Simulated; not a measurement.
**WI2O2: convergence and level of theory in optics**

Settings are changed, step by step, from a base run on WI2O2.

Program: an electronic-structure code. Level of theory: DFT, PBE, plane-wave PAW, default files, scalar-relativistic, independent-particle optical response without local fields. Results are calculated unless marked as measured.

## Step 1: Set-up

The cell holds 5 atoms: 1 W, 2 I and 2 O. Cell: a = 3.748 Å, b = 3.905 Å, c = 34.490 Å, α = 90.0°, β = 90.0°, γ = 90.0°. It derives from WI2O2. One layer cut from layered WI2O2. Vacuum lies along c. The height across the vacuum is the one that the program set for its solve, not the one typed.

## Step 2: Relaxation

The structure was built or cut out here, so it is relaxed before any spectrum is computed.

This step: DFT, PBE, plane-wave PAW, default files, scalar-relativistic, relaxation.

Input file input.yaml:

```yaml
crystal:
  lattice:
    - [3.7484, 0.0, 0.0]
    - [0.0, 3.9049, 0.0]
    - [0.0, 0.0, 21.34500075]
  atoms:
    - { symbol: W, position: [0.0, 0.0, 0.5] }
    - { symbol: I, position: [0.0, 0.0, 0.62520498] }
    - { symbol: I, position: [0.0, 0.0, 0.37479502] }
    - { symbol: O, position: [0.5, 0.0, 0.5] }
    - { symbol: O, position: [0.0, 0.5, 0.5] }
  periodic: [true, true, false]
kpoints:
  mp_grid: { grid: [7, 7, 1] }
scf:
  occupations: { method: fermi_dirac, width: 0.05 }
hamiltonian:
  xc: pbe
  pseudopotentials: { kind: paw }
output:
  forces: true
  stress: true
relax:
  f_tol: 0.02
  max_steps: 50
  cell: {}
```

Started as:

```bash
$ dft run input.yaml --threads 4 --pin off --max-ram 8192MiB --backend cpu --events-out ev --progress --plain --runs-dir out
```

Numbers of over 12 decimals in the logs are rounded to 6 here.

What it wrote:

```text
[...]
cell:  # Å, volume = 503.7030 Å³
    - [3.821531, 0.0, 0.0]
    - [0.0, 3.821589, 0.0]
    - [0.0, 0.0, 34.490002]
  atoms:
    - { symbol: W, position: [0, 0.0, 0.309438] }
    - { symbol: I, position: [0, 0.0, 0.388292] }
    - { symbol: I, position: [0, 0.0, 0.230583] }
    - { symbol: O, position: [0.5, 0.0, 0.309438] }
    - { symbol: O, position: [0, 0.500000, 0.309438] }
[key lines of the parts left out:]
SCF converged after 9 iterations
Free energy (F): -26546.829687 eV
Fermi energy:    -5.220227 eV
P = ½ c Tr σ = -0.0001 N/m
```

The job ended after 35 s (4 threads of Arm Neoverse V2, shared host; peak memory 0.96 GiB).

With the open boundary the program solves in a cell lengthened to 34.5 Å along the normal; volumes below are of that cell.

Relaxation path:

```
step  energy less that of the first step (eV)  largest force component (eV/Å)  volume (Å³)
   1                                   0.0000                          0.4939       504.83
   2                                  -0.0866                          0.3834       504.14
   3                                  -0.1086                          0.0501       503.49
   4                                  -0.1088                          0.0005       503.68
  5*                                  -0.1092                          0.0006       503.68
   6                                  -0.1092                          0.0000       503.70
  7*                                  -0.1092                          0.0000       503.70
```

Relaxation steps marked * repeat the geometry before them on a plane-wave basis chosen anew for their cell, so energy and pressure can jump there.

The run keeps the 8 symmetry operations that it works with, so distortions that break them were not tested.

```
cell as run  before  after  change
      a (Å)   3.748  3.822  +2.0 %
      b (Å)   3.905  3.822  -2.1 %
```

The atoms that moved most (Å, along periodic axes as changes of fractional coordinates times the final cell, across vacuum about the mean position):

```
atom     dx     dy      dz  length
  I2  0.000  0.000   0.047   0.047
  I3  0.000  0.000  -0.047   0.047
```

## Step 3: Spectrum

The spectrum is a sum over vertical transitions between filled and empty bands at the fixed density, so many empty bands are needed.

This step: DFT, PBE, plane-wave PAW, default files, scalar-relativistic, independent-particle optical response without local fields.

Input file input.yaml:

```yaml
crystal:
  lattice:
    - [3.8215308855, 0.0, 0.0]
    - [0.0, 3.8215889404, 0.0]
    - [0.0, 0.0, 20.44]
  atoms:
    - { symbol: W, position: [0.0, 0.0, 0.5] }
    - { symbol: I, position: [0.0, 0.0, 0.6330569368] }
    - { symbol: I, position: [0.0, 0.0, 0.3669430632] }
    - { symbol: O, position: [0.5, 0.0, 0.5] }
    - { symbol: O, position: [0.0, 0.5, 0.5] }
kpoints:
  mp_grid: { grid: [9, 9, 1] }
scf:
  occupations: { method: fermi_dirac, width: 0.1 }
hamiltonian:
  xc: pbe
  pseudopotentials: { kind: paw }
output:
  optics:
    e_range: [0, 20]
    de: 0.05
    sigma: 0.05
    drude_damping: 0.05
    nscf_kmesh: { grid: [14, 14, 1] }
    bands: { spectra_wanted_up_to: 20 }
```

What it wrote:

```text
[...]
Crystal: 5 atoms, lattice volume = 298.512 Å³
Basis set: ecut = 420 eV, 5829 PW (Γ)
Bands: 36, of which v1, the nominal top of the filled ones, is band 30 counted from 1 (29 counted from 0)
[...]
k-points: 25 of 81
[...]
SCF 1 converged in 12 iterations: F = -26546.845846 eV  dr2 = 1.65e-12
[...]
SCF converged after 12 iterations
Free energy (F): -26546.845846 eV
[...]
Fermi energy:    -0.196688 eV
[...]
(head of the table of spectra)
# intraband_term = drude
# n_periodic_directions = 2
# eps1_interband_at_0(xx yy zz xy xz yz) = 9.535669 9.533851 8.217358 0.000000 0.000000 0.000000
# eps1_interband_at_0_completed(xx yy zz) = 9.553136 9.551318 8.236072
# k_sum = mesh_cells
# eps2_relative_error = 0.0050
# drude_weight_relative_error = 0.0072
# eps1_interband_at_0_relative_error = 0.0136
# f_sum_interband_n_eff(xx yy zz) = 45.983498 45.983526 45.877360
# f_sum_interband_n_eff_momentum_only(xx yy zz) = 29.180562 29.180594 29.448259
# fermi_ev = -0.214742
# fermi_mp_grid = 14 14 1
# fermi_mp_shift = 0 0 0
# occupation_method = fermi_dirac
# smearing_width_ev = 1e-1
# drude_damping_ev = 5e-2
# drude_plasma_energy_squared_ev2(xx yy zz xy xz yz) = 1.734578 1.734135 0.000000 0.000000 0.000000 0.000000
# drude_plasma_energy_ev(xx yy zz) = 1.317034 1.316865 0.000000
# f_sum_intraband_n_eff(xx yy zz) = 0.375527 0.375431 0.000000
# f_sum_n_eff(xx yy zz) = 46.359025 46.358957 45.877360 of n_electrons = 60.000000
```

It took 2.9 min on 4 threads; peak memory 2.5 GiB.

This step gave:

* strongest absorbance peak: 1.664 eV
* peak absorbance: 34.18 %
* bands summed: 144
* spectra valid up to: 29.05 eV
* program's estimate of the k-sum error in Im epsilon: 0.5 %
* electrons in the f-sum: 46.36

The absorbance of the free sheet, E ∥ x or y has structure finer than the step of the table below, so its rows give means over 0.5 eV, whole bins alone (the curve runs from 0.3 to 20 eV). Peaks (eV: height): 1.65: 33.6, 5.50: 7.23, 8.00: 18.7, 10.00: 21.5, 12.90: 16.7.

The absorbance of the free sheet, E ∥ x or y by photon energy; means over each step:

photon energy (eV), absorbance of the free sheet, E ∥ x or y (%) and a bar:
```
      1.0        0.2 
      1.5       10.5 #################
      2.0       12.1 ####################
      2.5        3.5 #####
      3.0        3.5 ######
      3.5        3.1 #####
      4.0        3.3 #####
      4.5        3.7 ######
      5.0        4.8 ########
      5.5        5.4 #########
      6.0        3.3 #####
      6.5        3.7 ######
      7.0        6.3 ##########
      7.5        8.4 ##############
      8.0       15.1 #########################
      8.5       15.4 #########################
      9.0       15.1 #########################
      9.5       14.8 ########################
     10.0       18.3 ##############################
     10.5       15.3 #########################
     11.0       13.4 ######################
     11.5       11.3 ##################
     12.0       11.3 ##################
     12.5       11.3 ##################
     13.0       13.9 #######################
     13.5       10.4 #################
     14.0        8.4 ##############
     14.5        7.3 ############
     15.0        7.4 ############
     15.5        5.4 #########
     16.0        6.2 ##########
     16.5        5.9 ##########
     17.0        5.6 #########
     17.5        5.7 #########
     18.0        5.1 ########
     18.5        4.5 #######
     19.0        4.5 #######
     19.5        4.2 #######
```

## Step 4: Sum at the mesh points, 13×13×1

Without k·p interpolation the sum runs over the mesh points alone, as most programs do it; it is cheaper and noisier.

input.yaml: that of step 3 with these lines changed.

```diff
@@ -24,3 +24,4 @@
     drude_damping: 0.05
-    nscf_kmesh: { grid: [14, 14, 1] }
+    nscf_kmesh: { grid: [13, 13, 1] }
+    kdotp_interpolation: "off"
     bands: { spectra_wanted_up_to: 20 }
```

What it wrote:

```text
[...]
Crystal: 5 atoms, lattice volume = 298.512 Å³
Basis set: ecut = 420 eV, 5829 PW (Γ)
Bands: 36, of which v1, the nominal top of the filled ones, is band 30 counted from 1 (29 counted from 0)
[...]
k-points: 25 of 81
[...]
SCF 1 converged in 12 iterations: F = -26546.845846 eV  dr2 = 1.65e-12
[...]
SCF converged after 12 iterations
Free energy (F): -26546.845846 eV
[...]
Fermi energy:    -0.196688 eV
[...]
(head of the table of spectra)
# intraband_term = drude
# n_periodic_directions = 2
[...]
# eps1_interband_at_0_completed(xx yy zz) = 10.472462 10.474228 8.224943
# k_sum = mesh_points (output.optics.kdotp_interpolation: off)
# f_sum_interband_n_eff(xx yy zz) = 45.967403 45.967395 45.851666
# f_sum_interband_n_eff_momentum_only(xx yy zz) = 29.180208 29.180243 29.444995
# fermi_ev = -0.220843
# fermi_mp_grid = 13 13 1
# fermi_mp_shift = 0 0 0
# occupation_method = fermi_dirac
# smearing_width_ev = 1e-1
# intraband_participation_number = 16.132550 of 169 mesh points
# intraband_mesh_spread = 3.398398
# drude_damping_ev = 5e-2
[...]
# drude_plasma_energy_ev(xx yy zz) = 1.287947 1.287744 0.000000
# intraband_mesh_error_estimate(xx yy zz lowest highest) = -0.133955 -0.133968 none -0.133968 -0.133955
# f_sum_intraband_n_eff(xx yy zz) = 0.359123 0.359010 0.000000
# f_sum_n_eff(xx yy zz) = 46.326526 46.326405 45.851666 of n_electrons = 60.000000
```

Elapsed: 73 s, on 4 threads; peak memory 2 GiB; 4.7 min of CPU time.

This step gave:

```
spectra valid up to    : 29.04 eV
electrons in the f-sum : 46.33
```

The sum runs over mesh points 0.13 Å⁻¹ apart with no interpolation, so peaks are partly noise of the mesh, and the Drude plasma energy, a sum over the Fermi surface, isn't converged.

The absorbance of the free sheet has structure finer than the step of the table below, so its rows give means over 0.5 eV, whole bins alone (the curve runs from 0.3 to 20 eV). Peaks (eV: height): base run 1.65: 33.6, 5.50: 7.23, 8.00: 18.7, 10.00: 21.5, 12.90: 16.7; sum at the mesh points, 13×13×1 1.65: 37.3, 1.90: 24.1, 8.25: 24.8, 9.05: 18.5, 9.35: 21.3, 9.90: 23.4, 10.55: 21.3.

The runs together. Table of absorbance of the free sheet by photon energy; means over each step:

```
photon energy (eV)  base run (%)  sum at the mesh points, 13×13×1 (%)
               1.0         0.165                                0.126
               1.5          10.5                                 11.0
               2.0          12.1                                 9.49
               2.5          3.47                                 5.30
               3.0          3.50                                 2.01
               3.5          3.09                                 4.28
               4.0          3.35                                 2.54
               4.5          3.71                                 3.48
               5.0          4.76                                 5.50
               5.5          5.42                                 4.78
               6.0          3.30                                 3.44
               6.5          3.73                                 3.85
               7.0          6.31                                 5.91
               7.5          8.43                                 8.19
               8.0          15.1                                 14.8
               8.5          15.4                                 15.2
               9.0          15.1                                 14.5
               9.5          14.8                                 14.3
              10.0          18.3                                 19.6
              10.5          15.3                                 15.7
              11.0          13.4                                 10.6
              11.5          11.3                                 12.3
              12.0          11.3                                 12.4
              12.5          11.3                                 11.2
              13.0          13.9                                 12.7
              13.5          10.4                                 10.3
              14.0          8.40                                 9.47
              14.5          7.34                                 7.12
              15.0          7.41                                 7.10
              15.5          5.36                                 4.66
              16.0          6.24                                 6.70
              16.5          5.93                                 6.45
              17.0          5.58                                 5.48
              17.5          5.74                                 5.52
              18.0          5.06                                 5.01
              18.5          4.53                                 4.53
              19.0          4.50                                 4.70
              19.5          4.23                                 3.88
```

## Step 5: Functional PBEsol

The cell stays as it is, so only the potential changes with the functional.

This step: DFT, PBEsol, plane-wave PAW, default files, scalar-relativistic, independent-particle optical response without local fields.

input.yaml: that of step 4 with these lines changed.

```diff
@@ -16,3 +16,3 @@
 hamiltonian:
-  xc: pbe
+  xc: pbesol
   pseudopotentials: { kind: paw }
@@ -24,4 +24,3 @@
     drude_damping: 0.05
-    nscf_kmesh: { grid: [13, 13, 1] }
-    kdotp_interpolation: "off"
+    nscf_kmesh: { grid: [14, 14, 1] }
     bands: { spectra_wanted_up_to: 20 }
```

What it wrote:

```text
[...]
Crystal: 5 atoms, lattice volume = 298.512 Å³
Basis set: ecut = 420 eV, 5829 PW (Γ)
Bands: 36, of which v1, the nominal top of the filled ones, is band 30 counted from 1 (29 counted from 0)
[...]
k-points: 25 of 81
[...]
SCF 1 converged in 12 iterations: F = -26244.010200 eV  dr2 = 4.10e-13
[...]
SCF converged after 12 iterations
Free energy (F): -26244.010200 eV
[...]
Fermi energy:    -0.277141 eV
[...]
(head of the table of spectra)
# intraband_term = drude
# n_periodic_directions = 2
[...]
# eps1_interband_at_0_completed(xx yy zz) = 10.068174 10.067319 8.253783
# k_sum = mesh_cells
# eps2_relative_error = 0.0052
# drude_weight_relative_error = 0.0069
# eps1_interband_at_0_relative_error = 0.0124
# f_sum_interband_n_eff(xx yy zz) = 46.092112 46.092118 45.994001
# f_sum_interband_n_eff_momentum_only(xx yy zz) = 29.248475 29.248511 29.520401
# fermi_ev = -0.292737
# fermi_mp_grid = 14 14 1
# fermi_mp_shift = 0 0 0
# occupation_method = fermi_dirac
# smearing_width_ev = 1e-1
# drude_damping_ev = 5e-2
[...]
# drude_plasma_energy_ev(xx yy zz) = 1.358616 1.358440 0.000000
# f_sum_intraband_n_eff(xx yy zz) = 0.399614 0.399511 0.000000
# f_sum_n_eff(xx yy zz) = 46.491726 46.491629 45.994001 of n_electrons = 60.000000
```

Wall time 2.9 min (4 threads); peak memory 2.6 GiB.

Read-outs, printed or worked out from the files:

| Quantity | Value |
| --- | --- |
| strongest absorbance peak | 1.656 eV |
| peak absorbance | 34.19 % |
| spectra valid up to | 29.07 eV |
| program's estimate of the k-sum error in Im epsilon | 0.52 % |
| electrons in the f-sum | 46.49 |

The absorbance of the free sheet has structure finer than the step of the table below, so its rows give means over 0.5 eV, whole bins alone (the curve runs from 0.3 to 20 eV). Peaks (eV: height): base run 1.65: 33.6, 5.50: 7.23, 8.00: 18.7, 10.00: 21.5, 12.90: 16.7; functional PBEsol 1.65: 34.1, 5.50: 7.33, 7.95: 18.1, 9.95: 20.9, 12.95: 16.4.

The runs together. The absorbance of the free sheet by photon energy; means over each step:

```
photon energy (eV)  base run (%)  functional PBEsol (%)
               1.0         0.165                  0.177
               1.5          10.5                   11.1
               2.0          12.1                   11.9
               2.5          3.47                   3.50
               3.0          3.50                   3.58
               3.5          3.09                   3.12
               4.0          3.35                   3.36
               4.5          3.71                   3.70
               5.0          4.76                   4.77
               5.5          5.42                   5.59
               6.0          3.30                   3.47
               6.5          3.73                   4.11
               7.0          6.31                   6.97
               7.5          8.43                   8.81
               8.0          15.1                   15.9
               8.5          15.4                   15.0
               9.0          15.1                   14.4
               9.5          14.8                   14.6
              10.0          18.3                   18.2
              10.5          15.3                   15.7
              11.0          13.4                   13.2
              11.5          11.3                   11.3
              12.0          11.3                   11.3
              12.5          11.3                   10.9
              13.0          13.9                   13.8
              13.5          10.4                   10.2
              14.0          8.40                   8.25
              14.5          7.34                   7.31
              15.0          7.41                   7.32
              15.5          5.36                   5.38
              16.0          6.24                   6.34
              16.5          5.93                   5.87
              17.0          5.58                   5.77
              17.5          5.74                   5.68
              18.0          5.06                   5.01
              18.5          4.53                   4.38
              19.0          4.50                   4.48
              19.5          4.23                   4.20
```

The strongest peak stays at 1.66 eV, at about the same cost.

## Step 6: Results

```yaml
strongest_absorbance_peak: 1.66 eV
peak_absorbance: 34.2 %
```

**Reading.** In the base run the highest peak of the absorbance, the carriers’ rise at the lowest energies apart, is 34.2 % of normally incident light, at 1.66 eV (E ∥ x, up to 20 eV). The carriers' damping of 0.05 eV is typed, not computed; it shapes the response at the lowest energies. The run has no spin polarisation; magnetic order or correlation, untested here, could change the spectrum. Spin-orbit coupling is left out although heavy atoms are present. In the base run the cell is 20.4 Å high, and the in-plane polarisability is (ε − 1) times that height over 4π; a run in another cell uses its own height. The Fermi-Dirac width of 0.1 eV acts as an electron temperature of 1200 K in the carriers' term.

[Logs are printed without paths, hosts, clocks, repeated set-up lines and the standing remarks that a program may print on its own settings, such as how far it seeks lower states.]

[Hosts, paths, dates, database ids (printed as entryN), source tags and the programs' standing remarks are cut or masked in the printed files.]
